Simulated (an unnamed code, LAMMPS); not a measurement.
## Free surface of ionic liquid triethylsulfonium formate with water at 380 K (81 atoms): cheaper and dearer calculations compared

Aim: see how far forces, energy and gap of free surface of ionic liquid triethylsulfonium formate with water at 380 K (81 atoms) move when the settings change, and what each change costs. A setting counts as converged where the r.m.s. difference of forces stays under 1 % of the r.m.s. force.

Method: Kohn-Sham DFT, PBE+D3(BJ), PAW (set soft_2), plane waves, in the unnamed code.

## (1) Starting point

The cell holds 81 atoms: 21 C, 3 S, 50 H and 7 O. Cell: a = 8.668 Å, b = 8.668 Å, c = 21.472 Å, α = 90.0°, β = 90.0°, γ = 90.0°. 3 triethylsulfonium, 3 formate, 1 H2O placed at random, at 0.984 g/cm³, as a film with 10 Å of vacuum; overlaps pushed apart, then 10 ps at 430 K with MMFF94 bonds, angles, torsions, charges and radii (Halgren, J. Comput. Chem. 17, 490 (1996)) in harmonic and 12-6 forms; SPC/E water (Berendsen, Grigera and Straatsma, J. Phys. Chem. 91, 6269 (1987)); charges of ions scaled by 0.8. Snapshot after 30 ps at 380 K and fixed volume. Vacuum lies along c.

What the set-up can't give: The network of contacts between molecules at the start is that of the classical potential that made the cell, and needn't be the one that DFT or experiment would give. The Brillouin zone is sampled at Γ only, in a cell whose shortest periodic width is 9 Å.

## (2) How the cell was made

A classical potential makes the cell.

This step: classical MD, MMFF94 bonds, angles, torsions, charges and radii (Halgren, J. Comput. Chem. 17, 490 (1996)) in harmonic and 12-6 forms; SPC/E water (Berendsen, Grigera and Straatsma, J. Phys. Chem. 91, 6269 (1987)); charges of ions scaled by 0.8 (LAMMPS 22 Jul 2025 - Update 4).

in.lmp

```
# free surface of ionic liquid triethylsulfonium formate with water
units real
atom_style full
boundary p p p
bond_style harmonic
angle_style harmonic
dihedral_style opls
improper_style harmonic
special_bonds lj 0 0 0.5 coul 0 0 0.75
read_data data.lmp
neigh_modify delay 0 every 1 check yes one 4000
comm_modify cutoff 12.0
timestep 0.5
thermo_style custom step time temp pe press density
thermo_modify norm yes
# push overlapping molecules apart
pair_style soft 2.6
pair_coeff * * 0.0
variable a equal ramp(1,60)
fix ad all adapt 1 pair soft a * * v_a
velocity all create 430 229674 mom yes dist gaussian
fix lim all nve/limit 0.03
fix lan all langevin 430 430 50 229675 zero yes
thermo 1000
run 3000 post no
unfix ad
pair_style lj/cut/coul/long 7.8
pair_modify mix arithmetic
pair_coeff 1 1 0.0678 3.3680   # C
pair_coeff 2 2 0.2681 3.6400   # S
pair_coeff 3 3 0.0216 2.5400   # H
pair_coeff 4 4 0.0763 3.0960   # O
pair_coeff 5 5 0.0678 3.4070   # C
pair_coeff 6 6 0.1553 3.1660   # O
# [... 20 lines left out ...]
compute msd all msd com yes
thermo 7500
fix md all nvt temp 380 380 100
run 30000 post no
print "== T380: mean square displacement over the hold $(c_msd[4]:%.2f) A^2"
unfix md
uncompute msd
write_dump all custom T380.dump id type xs ys zs modify sort id
```

Started as:

```bash
$ lmp -in in.lmp -log none -nocite
```

Numbers of over 12 decimals in the logs are rounded to 6 here.

What it wrote:

```text
LAMMPS (22 Jul 2025 - Update 4)
Reading data file ...
  orthogonal box = (0 0 0) to (8.66843 8.66843 21.47169)
  81 atoms
  orthogonal box = (0 0 0) to (8.66843 8.66843 21.47169)
  74 bonds
  127 angles
  135 dihedrals
  3 impropers
WARNING: Bond/angle/dihedral extent > half of periodic box length
   Step          Time           Temp          PotEng         Press         Density
         0   0              430            0.052014505    2319.5903      0.52572209
      1000   500            430.28544      1.5165003      4302.7733      0.52572209
      2000   1000           417.89775      1.1530301      9340.3757      0.52572209
      3000   1500           406.46483      1.2491217      5689.6272      0.52572209
WARNING: Bond/angle/dihedral extent > half of periodic box length
PPPM initialization ...
WARNING: System is not charge neutral, net charge = 3e-05
  G vector (1/distance) = 0.31429782
  grid = 5 5 10
  estimated relative force accuracy = 5.1953305e-05
WARNING: Bond/angle/dihedral extent > half of periodic box length
   Step          Time           Temp          PotEng         Press         Density
[... 18 lines left out ...]
WARNING: Bond/angle/dihedral extent > half of periodic box length
   Step          Time           Temp          PotEng         Press         Density
      2000   1000           404.46247     -0.6555354      4118.1243      0.52572209
[... 5 lines left out ...]
WARNING: Bond/angle/dihedral extent > half of periodic box length
WARNING: Bond/angle/dihedral extent > half of periodic box length
   Step          Time           Temp          PotEng         Press         Density
[... 4 lines left out ...]
WARNING: Bond/angle/dihedral extent > half of periodic box length
WARNING: Bond/angle/dihedral extent > half of periodic box length
   Step          Time           Temp          PotEng         Press         Density
[... 2 lines left out ...]
     30000   29000          392.63465     -0.75042339    -1613.5349      0.52572209
     37500   36500          495.00422     -0.92317318     256.81         0.52572209
     45000   44000          477.10834     -0.85037866     1616.8368      0.52572209
     47000   46000          385.73206     -0.63438149    -651.79074      0.52572209
WARNING: Bond/angle/dihedral extent > half of periodic box length
== T380: mean square displacement over the hold 76.67 A^2
```

The input also reads data.lmp (atoms, bonds and types; not printed here).

## (3) Plane-wave single point

The first run fixes the reference, at a cutoff of 420 eV.

input.yaml

```yaml
crystal:
  lattice:
    - [8.66843, 0.0, 0.0]
    - [0.0, 8.66843, 0.0]
    - [0.0, 0.0, 21.47169]
  atoms:
    - { symbol: C, position: [0.54309, 0.26468, 0.41643] }
    - { symbol: C, position: [0.49812, 0.24246, 0.48559] }
    - { symbol: S, position: [0.54808, 0.04693, 0.51245] }
    - { symbol: C, position: [0.4328, 0.03565, 0.58205] }
    - { symbol: C, position: [0.48545, 0.14091, 0.63322] }
    - { symbol: C, position: [0.42038, 0.94224, 0.46725] }
    - { symbol: C, position: [0.42619, 0.77801, 0.48704] }
    - { symbol: H, position: [0.50257, 0.3805, 0.40726] }
    - { symbol: H, position: [0.66875, 0.26147, 0.40626] }
    - { symbol: H, position: [0.50063, 0.17892, 0.38344] }
    - { symbol: H, position: [0.56272, 0.32623, 0.51227] }
    - { symbol: H, position: [0.37324, 0.26482, 0.50307] }
    - { symbol: H, position: [0.43864, 0.92525, 0.60774] }
    - { symbol: H, position: [0.3155, 0.058, 0.57597] }
    - { symbol: H, position: [0.44659, 0.10291, 0.67945] }
    - { symbol: H, position: [0.46222, 0.2582, 0.62221] }
    - { symbol: H, position: [0.61162, 0.12549, 0.63227] }
    - { symbol: H, position: [0.2994, 0.98019, 0.47031] }
    - { symbol: H, position: [0.47185, 0.95493, 0.41836] }
    - { symbol: H, position: [0.54462, 0.73346, 0.48177] }
    - { symbol: H, position: [0.3348, 0.70231, 0.46554] }
    - { symbol: H, position: [0.3997, 0.75837, 0.53658] }
    - { symbol: C, position: [0.09305, 0.39823, 0.19654] }
    - { symbol: C, position: [0.12206, 0.53735, 0.23634] }
    - { symbol: S, position: [0.00424, 0.69573, 0.20774] }
    - { symbol: C, position: [0.13093, 0.83902, 0.24565] }
    - { symbol: C, position: [0.29098, 0.84171, 0.21461] }
    - { symbol: C, position: [0.86654, 0.69361, 0.27341] }
    - { symbol: C, position: [0.78439, 0.85059, 0.27186] }
    - { symbol: H, position: [0.16921, 0.30773, 0.20557] }
    - { symbol: H, position: [0.10713, 0.43243, 0.14614] }
    - { symbol: H, position: [0.97426, 0.35608, 0.1958] }
    - { symbol: H, position: [0.25151, 0.56834, 0.23534] }
    - { symbol: H, position: [0.09871, 0.50924, 0.28777] }
    - { symbol: H, position: [0.088, 0.95624, 0.24103] }
    - { symbol: H, position: [0.15524, 0.80612, 0.29712] }
    - { symbol: H, position: [0.28577, 0.93973, 0.18407] }
    - { symbol: H, position: [0.39137, 0.86121, 0.24571] }
    - { symbol: H, position: [0.29069, 0.75074, 0.18067] }
    - { symbol: H, position: [0.79489, 0.59602, 0.26556] }
    - { symbol: H, position: [0.92936, 0.67859, 0.31699] }
    - { symbol: H, position: [0.65604, 0.82461, 0.27609] }
    - { symbol: H, position: [0.8066, 0.93641, 0.30398] }
    - { symbol: H, position: [0.8123, 0.89632, 0.22402] }
    - { symbol: C, position: [0.89322, 0.75748, 0.52702] }
    - { symbol: C, position: [0.86371, 0.77234, 0.59618] }
    - { symbol: S, position: [0.81399, 0.57333, 0.62506] }
    - { symbol: C, position: [0.01505, 0.48594, 0.61576] }
    - { symbol: C, position: [0.00037, 0.31264, 0.61684] }
    - { symbol: C, position: [0.83007, 0.62368, 0.70452] }
    - { symbol: C, position: [0.69044, 0.70992, 0.72346] }
    - { symbol: H, position: [0.01545, 0.75812, 0.51731] }
    - { symbol: H, position: [0.84188, 0.84885, 0.50673] }
    - { symbol: H, position: [0.83478, 0.64451, 0.51051] }
    - { symbol: H, position: [0.96199, 0.81821, 0.6213] }
    - { symbol: H, position: [0.76327, 0.8476, 0.60042] }
    - { symbol: H, position: [0.06215, 0.52614, 0.57068] }
    - { symbol: H, position: [0.09419, 0.53522, 0.65182] }
    - { symbol: H, position: [0.11063, 0.25598, 0.60643] }
    - { symbol: H, position: [0.94936, 0.27257, 0.65594] }
    - { symbol: H, position: [0.92119, 0.29313, 0.58268] }
    - { symbol: H, position: [0.93074, 0.68963, 0.70696] }
    - { symbol: H, position: [0.85565, 0.53117, 0.73563] }
    - { symbol: H, position: [0.67425, 0.8116, 0.69402] }
    - { symbol: H, position: [0.69561, 0.76102, 0.77363] }
    - { symbol: H, position: [0.60001, 0.63107, 0.7259] }
    - { symbol: O, position: [0.11986, 0.50234, 0.44078] }
    - { symbol: C, position: [0.07427, 0.36556, 0.43038] }
    - { symbol: O, position: [0.0592, 0.2468, 0.4624] }
    - { symbol: H, position: [0.03202, 0.36494, 0.38184] }
    - { symbol: O, position: [0.27853, 0.80127, 0.7248] }
    - { symbol: C, position: [0.18835, 0.9197, 0.72035] }
    - { symbol: O, position: [0.14233, 0.98574, 0.67045] }
    - { symbol: H, position: [0.15959, 0.97975, 0.76789] }
    - { symbol: O, position: [0.56339, 0.15592, 0.25736] }
    - { symbol: C, position: [0.6324, 0.25462, 0.22219] }
    - { symbol: O, position: [0.60651, 0.39649, 0.21436] }
    - { symbol: H, position: [0.73757, 0.20285, 0.19551] }
    - { symbol: O, position: [0.29201, 0.49579, 0.73961] }
    - { symbol: H, position: [0.2807, 0.60189, 0.72191] }
    - { symbol: H, position: [0.35038, 0.50126, 0.77972] }
kpoints:
  mp_grid: { grid: [1, 1, 1] }
hamiltonian:
  xc: pbe
  dispersion: d3bj
scf:
  occupations: { method: fermi_dirac, width: 0.025 }
output:
  forces: true
  populations: intrinsic
  dos:
    method: { smearing: { sigma: 0.08 } }
    de: 0.1
    projected: { site_lists: { C: [C], H: [H], O: [O], S: [S] } }
  eigenvalues: true
  write_density: true
  write_potential: true
  volumetric_format: npy
```

Started as:

```bash
$ dft run input.yaml --threads 4 --pin off --max-ram 8192MiB --backend cpu --events-out ev --progress --plain --runs-dir out
```

What it wrote:

```text
Engine: dft, aarch64-unknown-linux-gnu
Pseudopotentials: kind: paw
Pseudopotential: C, paw, valence charge 4, recommended cutoff 420 eV (normal), C.paw
Pseudopotential: S, paw, valence charge 6, recommended cutoff 420 eV (normal), S.paw
Pseudopotential: H, paw, valence charge 1, recommended cutoff 420 eV (normal), H.paw
Pseudopotential: O, paw, valence charge 6, recommended cutoff 420 eV (normal), O.paw
[... 5 lines on functional and potentials left out ...]
Crystal: 81 atoms, lattice volume = 1613.419 Å³
Basis set: ecut = 420 eV, 31607 PW (Γ), exchange–correlation on 120×120×288 points (8 copies of the dense FFT grid, shifted against one another)
Bands: 178, of which v1, the nominal top of the filled ones, is band 97 counted from 1 (96 counted from 0)
Symmetry: 1 space group operations
Space group: P1 (ITA 1), of the structure as read, at distance tolerance 1.2e-4 Å
k-points: 1
[... 9 lines on functional and potentials left out ...]
Initial density: superposition of atomic densities (neutral atoms: chi_scale 0, normalization atom), corrected by the library's trained network
Initial wavefunctions: pseudopotential atomic-orbital guess
Functional: x = pbe(κ = 0.804, μ = 0.219515), c = pbe(β = 0.066725)
SCF iter   1: F=—  HF=-12745.727025 eV  |F-HF|=—  |Δ(HF+E_count)|=         —  Δρ=6.99e-3  dr2=1.86e0  ethr=1.77e-3  ⟨swp⟩=6.0  Hψ=860  notcnv=0  defer=33
preconditioner: auto → Resta (q_TF=auto, 1.917 Å⁻¹)  ε∞=1.9  [insulator: Δε(μ)=3.192 eV  Ē_g=13.303 eV  σ=0.025 eV  W_gap=1.00  n_scr=200 (ndim 8)  ℏωp=12.4 eV  f_vac=0.509  D(μ)=0.00/eV (n_scr^D=0)  ε∞_Penn≈1.9  vacuum switching on, ρ_ref=1.3e-2 e/Å³]
SCF iter   2: F=—  HF=-12745.070606 eV  |F-HF|=—  |Δ(HF+E_count)|=   6.56e-1  Δρ=4.27e-3  dr2=2.95e-1  ethr=9.58e-4  ⟨swp⟩=2.0  Hψ=306  notcnv=0  defer=75
SCF iter   3: F=—  HF=-12744.990625 eV  |F-HF|=—  |Δ(HF+E_count)|=   8.00e-2  Δρ=1.93e-3  dr2=8.62e-2  ethr=1.52e-4  ⟨swp⟩=2.0  Hψ=306  notcnv=0  defer=75
SCF iter   4: F=—  HF=-12744.971019 eV  |F-HF|=—  |Δ(HF+E_count)|=   1.96e-2  Δρ=1.19e-3  dr2=2.19e-2  ethr=4.45e-5  ⟨swp⟩=3.0  Hψ=205  notcnv=0  defer=75
SCF iter   5: F=—  HF=-12744.967996 eV  |F-HF|=—  |Δ(HF+E_count)|=   3.02e-3  Δρ=5.06e-4  dr2=3.55e-3  ethr=1.13e-5  ⟨swp⟩=3.0  Hψ=301  notcnv=0  defer=75
SCF iter   6: F=—  HF=-12744.967563 eV  |F-HF|=—  |Δ(HF+E_count)|=   4.33e-4  Δρ=1.36e-4  dr2=1.74e-4  ethr=1.83e-6  ⟨swp⟩=3.0  Hψ=198  notcnv=0  defer=75
SCF iter   7: F=—  HF=-12744.967664 eV  |F-HF|=—  |Δ(HF+E_count)|=   1.01e-4  Δρ=3.82e-5  dr2=1.70e-5  ethr=8.99e-8  ⟨swp⟩=2.0  Hψ=163  notcnv=0  defer=75
SCF iter   8: F=—  HF=-12744.968022 eV  |F-HF|=—  |Δ(HF+E_count)|=   3.59e-4  Δρ=1.73e-5  dr2=3.91e-6  ethr=8.77e-9  ⟨swp⟩=3.0  Hψ=202  notcnv=0  defer=75
SCF iter   9: F=—  HF=-12744.968022 eV  |F-HF|=—  |Δ(HF+E_count)|=   2.89e-7  Δρ=6.51e-6  dr2=5.19e-7  ethr=2.01e-9  ⟨swp⟩=3.0  Hψ=200  notcnv=0  defer=75
SCF iter  10: F=-12744.968023 eV  HF=-12744.968023 eV  |F-HF|=1.85e-8  |Δ(HF+E_count)|=   9.14e-8  Δρ=1.97e-6  dr2=3.85e-8  ethr=5.15e-11  ⟨swp⟩=25.0  Hψ=1745  notcnv=0
SCF 1 converged in 10 iterations: F = -12744.968023 eV  dr2 = 3.85e-8
  greatest PAW one-centre occupation: 0.872 electrons in one spin orbital (limit 2), on the O atom at site 68 (counted from 0), in its partial waves of l = 0
WARN: The output density's exchange-correlation potential varies sharply where the density is thin. Do not read a vacuum level from v_tot or v_xc, or from such a field of the output density. On a cell that repeats whose density bears no net charge and no dipole along the vacuum's axis use v_es (v_loc + v_h of the components); [...]
SCF converged after 10 iterations
Free energy (F): -12744.968023 eV
Harris-Foulkes:  -12744.968023 eV  (|F-HF|=1.85e-8)
Internal energy: -12744.968023 eV  (E = F + TS)
E sigma→0 (E₀):  -12744.968023 eV
Fermi energy:    -0.731673 eV
--- Per-component energies (eV) ---
  E_band       = -1924.323140
  E_kinetic    = 4143.677990
  E_local      = -34324.639331  (includes V_loc(G=0)·N_el)
  E_nonlocal   = 1077.975269
  E_hartree    = 15182.047868
  E_xc         = -2260.821740
  E_vxc        = -2741.322200  (∫ρ·V_xc dr)
  E_paw        = -5022.780889  (= ΣΔE_a)
  E_vpaw       = -444.058576  (= ΣTr[D̂ρ^β])
  E_aug_tail   = -0.050748  (compensation charges beyond the density's cutoff)
  E_ewald      = 8462.665996
  E_disp       = -3.042437  (pairwise vdW)
  E_smearing   = -0.000000  (= −TS)
  E_closure    = 0.000000  (closes the sum)
  Σ components = -12744.968023   (vs F -12744.968023, Δ=0.00e0)
--- Forces (eV/Å), atoms counted from 1 ---
  atom   1  C      0.29856784    -0.39487359     0.52121071
  atom   2  C     -0.76878536     0.05369973     0.12994147
  atom   3  S     -0.52178768     1.40596520     1.27621131
  atom   4  C      0.99111314    -0.64328259     2.41426521
  atom   5  C      1.89750605    -0.38318086    -0.01002640
  atom   6  C     -0.38015063    -0.83020670    -2.62321974
  atom   7  C     -0.14898858    -2.11660623     0.61091738
  atom   8  H     -0.28339065     0.29548174    -0.68607521
  atom   9  H     -0.19049056     0.17862567     0.70428700
  atom  10  H     -0.70767392     0.25531315    -0.10794366
  atom  11  H      0.68293716     0.04468279     0.53269331
  atom  12  H      1.11843383    -0.52610483    -1.31602367
  atom  13  H      0.12986553    -0.42902260    -1.09025440
  atom  14  H     -1.97826995     0.10821640    -1.17292235
[...]
atom  80  H      0.39088064    -0.02606080     0.99287347
  atom  81  H     -0.86663087     0.41898281    -1.36341400
  max |Σ_I F_I| component: 3.03e-5 eV/Å
--- Band table (eV) ---
  k-point 0: bands = ["-22.2045", "-22.0691", "-21.3295", "-21.3078", [... 162 levels ...], "6.0916", "6.1384", "6.2029", "6.2256", "6.2845", "6.3524", "6.3710", "6.3990", "6.4932", "6.6027", "6.6829", "6.7197"]
--- intrinsic populations: 81 sites ---
  site symbol       q [e]
     0      C      4.5485
     1      C      4.4151
     2      S      5.2159
[...]
80      H      0.6096
  spilling = -0.000000 (of n_electrons = 194.000000)
```

It took 13 s on 4 threads of Arm Neoverse V1, shared host; peak memory 1.3 GiB.

The program notes that the exchange-correlation potential is rough where the density is thin.

The run gave:

| Item | Value |
| --- | --- |
| free energy | -12744.9680 eV |
| free energy per atom | -157.3453 eV/atom |
| SCF cycles | 10 |
| r.m.s. force component | 1.023 eV/Å |
| longest force | 4.206 eV/Å |
| Fermi energy | -0.7317 eV |
| gap (highest filled to lowest empty level) | 1.459 eV |

The r.m.s. force component of 1.0 eV/Å sets the scale for the differences below.

[end of part 1 of 4]

[Logs are printed without paths, hosts, clocks, repeated set-up lines and the standing remarks that a program may print on its own settings, such as how far it seeks lower states.]

[Hosts, paths, dates, database ids (printed as entryN), source tags and the programs' standing remarks are cut or masked in the printed files.]

[The MMFF94 radii named for the starting cell were scaled by 0.96; in molecules described by MMFF94, hydrogen bound to N, O or S took a small fixed 12-6 site in their place.]
